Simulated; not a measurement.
## Os (P6_3/mmc, 2 atoms in the cell): free strain along c against strain, fitted and tested on a withheld row

System: Os (P6_3/mmc, 2 atoms in the cell), 2 Os in the cell. From the study “Os (P6_3/mmc, 2 atoms in the cell) under biaxial strain in the (0001) plane, that of a and b”.

Method: DFT LDA, scalar-relativistic, plane waves, PAW; PAW set soft_1. Settings shared by all rows: cutoff 420 eV. Spin-orbit coupling is left out, which can matter for the heavy elements here. The PAW files were made for PBE; the program adapts parts of them to the functional of the run, but their partial waves stay those of PBE, an approximation that was not tested in this session. Only the zone centre was solved, so an instability at another wavevector cannot show here.

Stress is positive in compression; energies are extrapolated to zero smearing, and E0 is that at rest; the edges not held and the atoms are relaxed in each cell; all runs use 18×18×12 k points and Methfessel-Paxton smearing of 0.2 eV.

The table, with one value held back:

```csv
strain (%),free strain along c (%)
-4,?
-3,1.606
-2,1.070
-1,0.547
0,0.000
1,-0.574
2,-1.152
3,-1.716
4,-2.291
```

What free strain along c should the row at strain = -4 % hold? Fit a suitable law to the other rows.

**Law.** A free edge answers a strain in proportion at first, so a cubic holds the ratio and its change. In symbols, y = c0 + c1 x + c2 x² + c3 x³, both in %, with free strain along c in %.

**Fit.** Least squares on 8 rows gives c0 = -0.0091797, c1 = -0.5593, c2 = -0.0055076 and c3 = 6.7172e-4.

```csv
strain (%),computed,fit,computed − fit
-3,1.606,1.6010,0.0050
-2,1.070,1.0820,-0.0120
-1,0.547,0.5439,0.0031
0,0.000,-0.0092,0.0092
1,-0.574,-0.5733,-0.0007
2,-1.152,-1.1444,-0.0076
3,-1.716,-1.7185,0.0025
4,-2.291,-2.2915,0.0005
```

At zero strain the ratio is −c1 = 0.559, the biaxial relaxation ratio of this plane.

**Prediction.** At strain = -4 % the law predicts 2.0969 %. The computed value is 2.179 %, 0.0821 above the prediction (3.9 % of it). The row lies beyond the fitted rows, so this is an extrapolation. The miss is 13 times the rms residual of the fit, 0.0064.

So the prediction fails: the law follows the fitted rows but not this one.

Measured cost of this study's runs, whether or not they are used above (LDA, Os, 2 atoms, cutoff 420 eV), all on 4 threads of Arm Neoverse V1, shared host:

| run | k-mesh | runs | wall time |
| --- | --- | --- | --- |
| cell relaxation | 9×9×6 | 1 | 2.2 s |
| cell relaxation | 18×18×10 | 1 | 6.3 s |
| cell relaxation | 18×18×12 | 9 | 7.1 to 10 s each |
| DFPT phonons | 18×18×12 | 9 | 22 to 26 s each |

[Logs are printed without paths, hosts, clocks, repeated set-up lines and the standing remarks that a program may print on its own settings, such as how far it seeks lower states.]

[Hosts, paths, dates, database ids (printed as entryN), source tags and the programs' standing remarks are cut or masked in the printed files.]
